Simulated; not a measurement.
# The interstitial Na_i (void) in GaN (P6_3mc) at charge +1, part 2 of 2

How does the lattice of GaN (P6_3mc) respond to Na_i (void) at charge +1, and which states lie at the filling edge? The model is a cell of 72 host atoms with 1 Na put in.

Plane-wave PAW DFT, r2SCAN; relaxation and single points of a defect supercell at fixed charge in a uniform background.

So far: The structure; Relaxation, r2SCAN.

**2. Relaxation, r2SCAN (continued)**

Level of this step: plane-wave PAW DFT, r2SCAN; relaxation of all atoms of a defect supercell at fixed charge in a uniform background; PAW set soft_1.

Step by step:

```
step  energy less that of the first step (eV)  largest force component (eV/Å)
   1                                   0.0000                          4.3511
   2                                  -2.8010                          1.5493
   3                                  -3.4329                          0.1694
   4                                  -3.4368                          0.0729
   5                                  -3.4388                          0.0134
```

The atoms that moved most (Å, from the sites as typed, ahead of the random displacement, the mean shift of all atoms taken out):

```
atom      dx      dy      dz  length
Ga70  -0.002   0.174  -0.095   0.198
Ga38  -0.151  -0.085  -0.095   0.198
Ga62   0.145  -0.085  -0.098   0.194
 N15  -0.077  -0.041  -0.052   0.102
 N55  -0.002   0.087  -0.052   0.101
 N63   0.070  -0.041  -0.052   0.096
Ga65   0.061   0.033   0.061   0.092
Ga33   0.003  -0.068   0.061   0.091
```

The largest force component ends at 0.0134 eV/Å, within the tolerance of 0.02 eV/Å. The energy fell by 3.44 eV, counted from the randomly displaced start.

Neighbours of Na73 at the end:

```
atom  distance (Å)
 N68         2.123
 N60         2.123
 N36         2.123
Ga62         2.262
Ga70         2.266
Ga38         2.266
 N71         2.402
 N39         2.403
 N47         2.405
```

**3. Levels and charges at this geometry**

The relaxed structure is kept and the sampling changed to a 2×2×2 shifted mesh. This run also reports how far each state near the gap is spread.

The sampling is now a 2×2×2 shifted mesh.

The input, qp1.point/input.yaml:

```yaml
crystal:
  checkpoint: "../qp1.relax.run"
  host: checkpoint
total_charge: 1
basis:
  ecutwfc: 500
  xc_grid: 2
hamiltonian:
  xc: r2scan
  pseudopotentials: { kind: paw, paw: { folder: soft_1 } }
kpoints:
  mp_grid: { grid: [2, 2, 2], shift: [0.5, 0.5, 0.5] }
scf:
  occupations: { method: fermi_dirac, width: 0.01 }
  max_iter: 80
output:
  forces: true
  eigenvalues: true
  charged_corrections:
    epsilon: [5.83, 5.83, 6.02]
    static_epsilon: [10.1, 10.1, 11.19]
    defect_position: [0.666667, 0.666667, 0.09375]
  eigenstates: { localisation: true }
  populations: true
  band_densities: [{ bands: [v1, v1] }, { bands: [c1, c1] }]
  write_density: true
  write_potential: true
  volumetric_format: npy
checkpoint:
  read: "../qp1.relax.run"
  write: "../qp1.point.run"
  compress: false
  write_wavefunctions: false
  write_every: 100000
```

Launch:

```sh
dft run input.yaml --threads 4 --pin off --max-ram 15073MiB --backend cpu --events-out ev --progress --plain --runs-dir out
```

Numbers of over 12 decimals in the logs are rounded to 6 here.

Output:

```text
[...]
crystal.checkpoint: the structure is that of <dir>, a `relax` run, at its step 5: its result, under r2scan at a charge of 1 e; 73 atoms read, 0 with a starting moment; crystal.structure_sha256 for this input is
[...]
Crystal: 73 atoms, lattice volume = 818.845 Å³
Basis set: ecut = 500 eV, 20899 PW (Γ), exchange–correlation on 144×144×160 points (8 copies of the dense FFT grid, shifted against one another)
Bands: 401, of which v1, the nominal top of the filled ones, is band 328 counted from 1 (327 counted from 0)
Symmetry: 1 space group operations
[...]
k-points: 4 of 8 (time reversal used)
[...]
Stability of the state it starts from, as read at its close in the unpolarized treatment: not read negative (Ritz values of 1 − χ₀K, real part plus size of imaginary part, from 1.1 to 1.4, by its mixing steps under no symmetry)
[...]
SCF iter   7: F=-151846.616803 eV  HF=-151846.616803 eV  |F-HF|=1.23e-8  |Δ(HF+E_count)|=   7.92e-8  Δρ=1.87e-6  dr2=2.54e-8  dr2_τ=2.49e-9  ethr=1.52e-11  ⟨swp⟩=7.2  Hψ=9480  notcnv=0
SCF 1 converged in 7 iterations: F = -151846.616803 eV  dr2 = 2.54e-8
[...]
SCF converged after 7 iterations
Free energy (F): -151846.616803 eV
[...]
Internal energy: -151846.616803 eV  (E = F + TS)
E sigma→0 (E₀):  -151846.616803 eV
Fermi energy:    11.174193 eV
[...]
--- Forces (eV/Å), atoms counted from 1 ---
  atom   1  Ga    -0.01127478     0.00030906     0.00412207
  atom   2  Ga     0.00883840    -0.00878756     0.00335767
  [... 33 atoms left out ...]
  atom  36  N      0.01430194     0.02456879    -0.02433818
  [... 1 atom left out ...]
  atom  38  Ga     0.02310501     0.00785497     0.00345494
  atom  39  N      0.00192245     0.00243528     0.00262114
  [... 7 atoms left out ...]
  atom  47  N      0.01442817    -0.00952812     0.00024414
  [... 12 atoms left out ...]
  atom  60  N      0.00115220    -0.00326044    -0.01206165
  [... 1 atom left out ...]
  atom  62  Ga     0.00277184    -0.00379684     0.00880679
  [... 5 atoms left out ...]
  atom  68  N     -0.01004260    -0.01819784    -0.02223490
  [... 1 atom left out ...]
  atom  70  Ga     0.00024685    -0.02715259     0.00055543
  atom  71  N      0.00337757     0.00632556     0.00130761
  [... 1 atom left out ...]
  atom  73  Na    -0.01705584     0.00386965     0.00772617
  max |Σ_I F_I| component: 7.07e-3 eV/Å
[...]
F Makov-Payne    = n/a  (the rows are of the electrons' constant alone; dft place-levels tells what screens the charge)
[...]
--- Band table (eV) ---
[...]
[... further k-points left out ...]
--- Löwdin populations: 73 sites ---
  site symbol       q [e]
     0     Ga     12.1371
     1     Ga     12.1383
  [... 33 atoms left out ...]
    35      N      5.8490
  [... 1 atom left out ...]
    37     Ga     12.2128
    38      N      5.8319
  [... 7 atoms left out ...]
    46      N      5.8317
  [... 12 atoms left out ...]
    59      N      5.8491
  [... 1 atom left out ...]
    61     Ga     12.2130
  [... 5 atoms left out ...]
    67      N      5.8491
  [... 1 atom left out ...]
    69     Ga     12.2128
    70      N      5.8320
  [... 1 atom left out ...]
    72     Na      8.1019
  spilling = 0.001725 (of n_electrons = 656.000000)
--- Band densities, each state counted as filled ---
  window                                       electrons  max residual (eV)  cut levels
  bands: [v1, v1]                               2.000000             1.0e-9           0
  bands: [c1, c1]                               2.000000             1.3e-4           0
```

Elapsed: 2.7 min, on 4 threads of Arm Neoverse V2, shared host; peak memory 7.2 GiB.

Under r2SCAN at a 2×2×2 shifted mesh the largest force component on this structure is 0.04 eV/Å.

States next to the filling edge at the first k-point, on the run's own zero (eigenstates.tsv). The participation number counts the atoms that a state is spread over, of 73; bands count from 0.

| spin | band | energy (eV) | occupation | participation | largest share on | share |
| --- | --- | --- | --- | --- | --- | --- |
| both | 322 | 8.980 | 2.00 | 40.9 | N51 | 0.05 |
| both | 323 | 9.006 | 2.00 | 41.5 | N3 | 0.04 |
| both | 324 | 9.049 | 2.00 | 45.5 | N51 | 0.04 |
| both | 325 | 9.065 | 2.00 | 45.0 | N16 | 0.04 |
| both | 326 | 9.283 | 2.00 | 47.9 | N3 | 0.03 |
| both | 327 | 9.329 | 2.00 | 46.0 | N3 | 0.03 |
| both | 328 | 13.451 | 0.00 | 68.6 | N63 | 0.02 |
| both | 329 | 14.194 | 0.00 | 57.7 | Ga38 | 0.03 |
| both | 330 | 14.270 | 0.00 | 61.1 | N52 | 0.03 |
| both | 331 | 14.482 | 0.00 | 62.3 | Ga38 | 0.03 |
| both | 332 | 14.556 | 0.00 | 67.3 | Ga62 | 0.02 |

Under r2SCAN at the first k-point of a 2×2×2 shifted mesh, the highest filled state is spread over 46 of 73 atoms, and the lowest empty one, 4.12 eV above it, is spread over 69 of 73 atoms.

Valence electrons by atom (Löwdin), nearest atoms first, with the excess over far atoms of the same element, which can also hold differences between inequivalent host sites (the log counts sites from 0):

| atom | distance from the centre (Å) | electrons | excess |
| --- | --- | --- | --- |
| Na73 | 0.03 | 8.102 | - |
| N60 | 2.11 | 5.849 | 0.036 |
| N68 | 2.11 | 5.849 | 0.036 |
| N36 | 2.11 | 5.849 | 0.036 |
| Ga62 | 2.27 | 12.213 | 0.078 |
| Ga70 | 2.28 | 12.213 | 0.078 |
| Ga38 | 2.28 | 12.213 | 0.078 |
| N71 | 2.42 | 5.832 | 0.019 |

Smooth density of the highest filled band in the ac plane at fractional y = 0.667, through the centre, with atoms of Na within 0.45 Å of it.

Ten steps, logarithmic in the rise over the least value, from '_' (0.01 × 1e-3 Å⁻³) to '@' (8.05 × 1e-3 Å⁻³), each cell a mean:
```
__--++##%%%%**++::__::++**##%%##++::__--++##%%##**==::
__--++##%%%%##++::__::++##%%%%##++::__--**##%%##**==::
__::==******++--..__..--++****++--..__::==++**++==::..
____..::--::::..______..::::::::..______::::::::....__
__..::::----::..____..::------::..____..::::----::..__
__::==******++--____::==******++--____::==++****++--__
..--**%%@@@@##++....--**%%@@%%##==....--**##%%%%##++..
..==**%%@@@@%%++....--**%%@@@@##==....--**%%@@@@##++..
..--++##%%##**==..__::++**####++--____::==**####**--__
__..::--====--..____..::------::..____..::------::..__
____::------::..______..::----::..______::::----::..__
__::==**####**==::__::==******++==::__::==******++==::
..--**%%@@@@%%++--__--**%%@@%%##++--..--**%%@@%%##++--
__--##@@@@@@%%**--__--**%%@@@@##++--__--**%%@@@@##++::
__::++##%%##**==::__::++**####**==::__::++######**==..
__..::======--::..____::--====--::____..::--==----..__
__....::::::::..______..::::::..________....::::....__
__::==++****++--____::==++++++==::____::--==++++==::__
..--**##%%%%##==....--**##%%%%**==....--++##%%%%##==..
..==**%%@@@@##++....--**%%%%%%##==..__--++##%%%%##==..
..--++**####**--..__--++**####++--..--::==**####++--..
__..----====--..____..::--====--::==++--::--====--..__
____..::::::::..______....::::::..----....::::::....__
__::==++++++++--..__..--==++++++--..__..==++++++==::..
```
Columns run along a (9.5 Å), rows up along c (10.4 Å). Atoms in or near the plane, at fractional coordinates: Na at (0.67, 0.09).

Smooth density of the lowest empty band in the ac plane at fractional y = 0.667, through the centre, with atoms of Na within 0.45 Å of it.

Ten even steps from '_' (0.15 × 1e-3 Å⁻³) to '@' (5.27 × 1e-3 Å⁻³), each cell a mean:
```
++--..__..__..--==++==--....____......______....::==++
--::____..____..::----::....______....______......----
--::..______..::------::....__....::::....____..::----
====--::..::::--========--::::::----------::::::--==++
++++==------====++++++++==----====++++++====----==++++
====--::....::--==++====::....::--======--::....::====
::::..________..::::::..________..::::::..________..::
....____....____......____....____..::..____....____..
::....________..::::::..________..::::::..________..::
----::::....::----------::::::----======--::::::::----
++====--::::--==++++++====--==++++****++++==--====++++
====--::....::--======--::::::--==++++==--::::::--==++
::::..________::::::::..__..__..::----::..__..__..::::
::..____..____....::..____..____..::::..____..____....
::::..________..::::::..______..::----::..________..::
==----::..::::--======--::::--==++******++--::::----==
++++++==----==++++****++++++**##%%@@@@@@%%##++++++++**
++++==--::::--==++++++==----==++##%%@@@@##++------==++
--::..__........::----::........--==++==--........::--
::..____....__..::::....__....____......____....__..::
--::..________..::--::..________________________..::--
++==--::..::::==++++++==--....____::==______..::--==++
##**++==----++**##%%%%##++--::..__..::__..::--==**##%%
##**==::..::--++##%%##**==::::::..______....::--++##%%
```
Columns run along a (9.5 Å), rows up along c (10.4 Å). Atoms in or near the plane, at fractional coordinates: Na at (0.67, 0.09).

Electrostatic potential energy in the ac plane at fractional y = 0.667, through the centre, with atoms of Na within 0.45 Å of it. With pseudopotentials it is smooth inside the atoms' cores, unlike the true potential.

Ten even steps from '_' (1 eV) to '@' (14 eV), each cell a mean:
```
@@%%##--__..++##%%%%%%**--::==**##########++::::==##%%
@@@@%%**++**##@@@@@@@@%%**++**%%@@@@@@@@%%##++++##%%@@
@@@@@@%%%%%%@@@@@@@@@@@@%%%%%%@@@@@@@@@@@@%%%%%%%%@@@@
@@@@%%%%##%%%%@@@@@@@@%%%%####%%@@@@@@@@@@%%####%%@@@@
@@%%##++--==**%%%%@@%%##++--==**%%%%@@%%##++--==**%%%%
%%%%**::____==##%%%%%%**::____==##%%%%%%**::____==##%%
@@%%##--....++%%@@@@%%##--..::++%%@@@@%%##--....++%%@@
@@@@%%##++**##@@@@@@@@%%##++**##@@@@@@@@%%##++**##@@@@
@@@@@@%%%%%%@@@@@@@@@@@@%%%%%%@@@@@@@@@@@@%%%%%%@@@@@@
@@@@@@%%##%%%%@@@@@@@@%%%%####%%@@@@@@@@%%%%####%%@@@@
@@%%##++--==**%%%%@@%%##++--==**%%%%@@%%##++--==**%%%%
%%%%**::____==##%%%%%%**::____==##%%%%%%**::____==##%%
@@%%##--__..++%%@@@@%%##--..::++%%@@@@%%##--..::++%%@@
@@@@%%##++**##@@@@@@@@%%##++**##@@@@@@@@%%##++**##@@@@
@@@@@@%%%%%%@@@@@@@@@@@@%%%%%%@@@@@@@@@@@@%%%%%%@@@@@@
@@@@%%%%####%%@@@@@@@@%%%%####%%@@@@@@@@@@%%####%%@@@@
%%%%##++--==**%%%%%%%%##++--==**%%%%@@%%##**--==**##%%
%%%%**::____==##%%%%%%**::__..++##%%%%%%**==__..==##%%
@@%%##--..::++%%@@@@%%##==::--**##########++::::++%%@@
@@@@%%##++**##@@@@@@@@%%##********==--++********%%@@@@
@@@@@@%%%%%%@@@@@@@@@@@@@@%%##**::______==##%%%%@@@@@@
@@@@%%%%####%%@@@@@@@@@@%%%%##==________::**##%%%%@@@@
%%%%##++--==**%%%%%%%%##**++++==..______::++++**##%%%%
%%%%**::____==##%%%%##**--::==++==--::==++++::::==##%%
```
Columns run along a (9.5 Å; values clipped at the 3rd and 97th percentile), rows up along c (10.4 Å). Atoms in or near the plane, at fractional coordinates: Na at (0.67, 0.09).

From the caveats of place-levels on the r2SCAN run of this state at a 2×2×2 shifted mesh, each cut to its opening words:

- charge +1: it parts from the run at its places by a charge that spreads by about 3.5 Å along one vector (1.4 Å or more is wide), by its potential at epsilon [5.83, 5.83, [...]
- charge +1: its displacements don't fall off away from the defect: farther atoms stand 0.014 Å off the host's places

**4. What came out**

```
charge                                                                 : +1
total moment                                                           : none, the run has no spin polarisation
energy gained in the first finished relaxation of this state as set up : 3.44 eV, from the start as set up
largest displacement from the places given at the start                : 0.20 Å
neighbours of Na73                                                     : N 2.12, N 2.12, N 2.12, Ga 2.26, Ga 2.27, Ga 2.27 Å
highest filled state at the first k-point                              : spread over 46 of 73 atoms
lowest empty state at the first k-point                                : 4.12 eV above it, spread over 69 of 73 atoms
```

In words: At charge +1 the cell relaxes by 3.44 eV from its start (a figure that depends in part on that start) in its first finished relaxation; after the last one (r2SCAN) atoms stand up to 0.20 Å from the places given at the start; at the first k-point the highest filled state is spread over 46 of 73 atoms and the lowest empty one lies 4.12 eV above it. place-levels (r2SCAN) holds charge +1 at 0 μB, and puts (+1/0) at 2.37 eV (with band filling) above the valence top, with a gap of 2.35 eV. The energy fell by 3.439 eV from the randomly displaced start; against the sites as typed, Ga70 ends farthest off, by 0.20 Å, once the mean shift is taken out. Against a neutral run at the same places, place-levels reads the difference in charge as wide (3.46 Å where it is widest against the cell, wide from 1.43 Å); the carrier so read can be that of either run. What this leaves open: r2SCAN makes the gap too small and tends to spread out bound carriers.

[Logs are printed without paths, hosts, clocks, repeated set-up lines and the standing remarks that a program may print on its own settings, such as how far it seeks lower states.]

[Hosts, paths, dates, database ids (printed as entryN), source tags and the programs' standing remarks are cut or masked in the printed files.]

[A defect's name tells the site on which it was built; relaxed atoms can leave that site.]

[For some hosts the program warned that the k-mesh of the response run may be too coarse for force constants and the static dielectric constant; such warnings are not shown here.]
